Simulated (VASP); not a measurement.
# Levels at Γ in zinc-blende boron arsenide from an sp³ tight-binding model

Boron arsenide is of interest for electronics because it conducts heat very well. Its band gap is indirect, with the conduction minimum away from Γ, but the levels at Γ set the vertical transitions there and the width of the valence band. We ask where these levels lie, and whether the lowest conduction level at Γ is s-like, as in GaAs, or p-like, as in silicon.

## Two-by-two problems at Γ

The basis is one s and three p orbitals on each atom, taken as orthogonal, with hopping between nearest neighbours only. At Γ all Bloch phases are equal. The s-p hoppings to the four tetrahedral neighbours then sum to zero, as do those between different p directions. The two s sums are coupled by 4V_ss, and the two p sums of each direction by

E_xx = (4/3)V_ppσ + (8/3)V_ppπ

With δ for half the difference of the two term values and K for the coupling, each pair of levels is

E± = mean term value ± √(δ² + K²)

The s-s hopping is taken from the free-electron limit. In the empty lattice the bonding s level is the plane wave of zero wave vector, and the antibonding one belongs to the eight ⟨111⟩ waves, at (ħ²/2m₀)·3(2π/a)² above it. For equal atoms the model puts this distance at 8|V_ss|. With a = 4d/√3,

|V_ss| = (9π²/64) ħ²/(m₀d²)

Both sets of p-like levels belong to the same eight waves, so the empty lattice gives no splitting between them. The p-p coupling is therefore taken from carbon in the diamond structure, and its scaling is an assumption:

E_xx = E_xx⁰ (d₀/d)²

## Numbers for BAs

The superscript a denotes As, whose term values are the deeper, and c denotes B.

| quantity | symbol | value | unit | origin |
| --- | --- | --- | --- | --- |
| bond length | d | 2.069 | Å | from the cell |
| s level of As | ε_s^a | −0.5237 | Ha | tabulated LDA level of the free atom (pymatgen's element data) |
| p level of As | ε_p^a | −0.1975 | Ha | tabulated LDA level of the free atom (pymatgen's element data) |
| s level of B | ε_s^c | −0.3447 | Ha | tabulated LDA level of the free atom (pymatgen's element data) |
| p level of B | ε_p^c | −0.1366 | Ha | tabulated LDA level of the free atom (pymatgen's element data) |
| bond length of C | d_0 | 1.544 | Å | from the cell |
| separation of the threefold conduction and valence levels at Γ in C | 2E_xx^0 | 5.590 | eV | computed [1] |

[1] Computed: VASP 6.6.1, plane waves and PAW, Kohn-Sham DFT, PBE.

Constants: ħ^2/2m_0 = 3.81 eV Å²; E_h = 27.211 eV.

**The s-like levels.** The coupling, the half difference and the separation are

4|V_ss| = 4 × (9π²/64) × 2 × 3.81 eV Å² / (2.069 Å)² = 9.882 eV

δ_s = (−0.3447 + 0.5237) × 27.211 eV / 2 = 2.435 eV

Γ₁c − Γ₁v = 2√(2.435² + 9.882²) eV = 20.36 eV

The coupling dominates: the difference between the atoms adds only about 0.6 eV to the separation.

**The p-like levels.** In carbon the two atoms are equal, so half the separation is the coupling itself:

E_xx = (5.590 eV / 2) × (1.544/2.069)² = 1.557 eV

δ_p = (−0.1366 + 0.1975) × 27.211 eV / 2 = 0.8286 eV

Γ₁₅c − Γ₁₅v = 2√(0.8286² + 1.557²) eV = 3.528 eV

The polarity of the valence top, the difference between its weights on As and B, is

α_p = δ_p / √(δ_p² + E_xx²) = 0.8286 / (3.528/2) = 0.47

The model thus puts nearly three quarters of this state on arsenic.

**Valence width and s-like conduction level.** The width is the bonding p level less the bonding s level:

W = ½(ε_p^a + ε_p^c − ε_s^a − ε_s^c) − ½(Γ₁₅c − Γ₁₅v) + ½(Γ₁c − Γ₁v)

W = 0.5343 × 27.211 eV / 2 − 3.528 eV / 2 + 20.36 eV / 2 = 15.69 eV

The s-like conduction level then lies above the valence top by

E₀ = 20.36 eV − 15.69 eV = 4.670 eV

**Free electrons.** Eight valence electrons in a cell of volume a³/4 give a second estimate of the width. Here a = 4 × 2.069 Å / √3 = 4.778 Å, and the volume is 27.27 Å³:

E_F = (ħ²/2m₀)(3π² × 8 / 27.27 Å³)^(2/3) = 16.10 eV

| step | symbol | value | unit |
| --- | --- | --- | --- |
| four times the s-s hopping | 4∣V_ss∣ | 9.882 | eV |
| half the difference of the s levels | δ_s | 2.435 | eV |
| separation of the two s-like levels | Γ_1c - Γ_1v | 20.36 | eV |
| p-p coupling | E_xx | 1.557 | eV |
| half the difference of the p levels | δ_p | 0.8286 | eV |
| separation of the two p-like levels | Γ_15c - Γ_15v | 3.528 | eV |
| valence width at Γ | W | 15.69 | eV |
| s-like conduction level above the valence top | E_0 | 4.670 | eV |
| free-electron width for eight electrons a cell | E_F | 16.10 | eV |
| polarity of the p-like valence top | α_p | 0.47 | – |

## Against the Kohn-Sham bands

The reference is a plane-wave calculation with the PBE functional, not a measurement.

| quantity | this estimate | held against | unit | estimate less reference |
| --- | --- | --- | --- | --- |
| separation of the s-like levels, against the Kohn-Sham bands | 20.36 | 20.09 (a) | eV | +0.27 (+1.3 %) |
| separation of the p-like levels | 3.528 | 3.268 (a) | eV | +0.26 (+8.0 %) |
| valence width, tight binding | 15.69 | 15.41 (a) | eV | +0.28 (+1.8 %) |
| valence width, free electrons | 16.10 | 15.41 (a) | eV | +0.69 (+4.5 %) |
| s-like conduction level | 4.670 | 4.683 (a) | eV | −0.013 |

(a) Full calculation, as in [1].

The agreement for E₀ rests on cancelling errors. The s separation and the width are both too large by almost the same amount, and E₀ is their difference.

The formula for W shows where its excess arises. The errors of the two separations enter halved and with opposite signs, about +0.14 and −0.13 eV, and so nearly cancel. What remains, about 0.3 eV, is an excessive distance between the midpoints of the s-like and p-like pairs, which the model takes from the free-atom term values. A shift of all levels on one atom by charge transfer drops out of this distance. The relativistic lowering of the s levels, absent from the tabulated values, would increase it. Excited d orbitals mix at Γ with the p-like levels but not with the s-like ones, and push them down, which is the right direction. Excited s orbitals lower the s-like levels and work the other way; that the d orbitals prevail is a conjecture.

The p separation is too large by 8.0 %. A coupling one tenth smaller would remove this, which corresponds to a fall with distance as about the power 2.3 instead of the assumed 2. A δ_p smaller by about 0.3 eV would do the same. The second correction is plausible because BAs is known as an unusually covalent compound, whereas the free-atom levels make its valence top strongly polar. The same reduction in δ_s would also take away about half the excess in the s separation.

The carbon input and the reference share the PBE functional, which places conduction levels too low against experiment. The p separation inherits that error, so its closeness to the reference is not closeness to a measured transition.

## The limiting input

The s-s hopping limits the accuracy. The bond length enters it as d⁻² but is well known; the doubt lies in the free-electron prefactor. The free-electron width misses the reference by 4.5 %, so a doubt of about 5 % in |V_ss| is reasonable. The s separation follows the hopping almost in proportion and would change by about 1 eV. W and E₀ would each change by half as much, about 0.5 eV, in the same direction. The misses of these three quantities are smaller than this doubt, so agreement this close could not have been promised beforehand.

The order of the conduction levels survives this doubt. The p-like level lies 3.528 eV above the valence top and the s-like level 4.670 eV, a distance of about 1.1 eV. At Γ the lowest conduction level of BAs is therefore p-like, as in silicon, and the Kohn-Sham bands give the same order.

Wall times in the study that this comes from, which may hold more runs than are used here (VASP, PBE, 2 atoms), on shared hosts:

| run | formula | k-mesh | cutoff | hardware | wall time |
| --- | --- | --- | --- | --- | --- |
| SCF | BAs | 6×6×6 | 340 eV | 4 MPI ranks of Intel Xeon 6975P-C (Granite Rapids) | 2 s |
| SCF and bands | C | 7×7×7 | 520 eV | 4 MPI ranks of AMD EPYC 7R43 (Zen 3) | 12 s |

[Starting structures of one or more of these runs were taken from the Crystallography Open Database.]
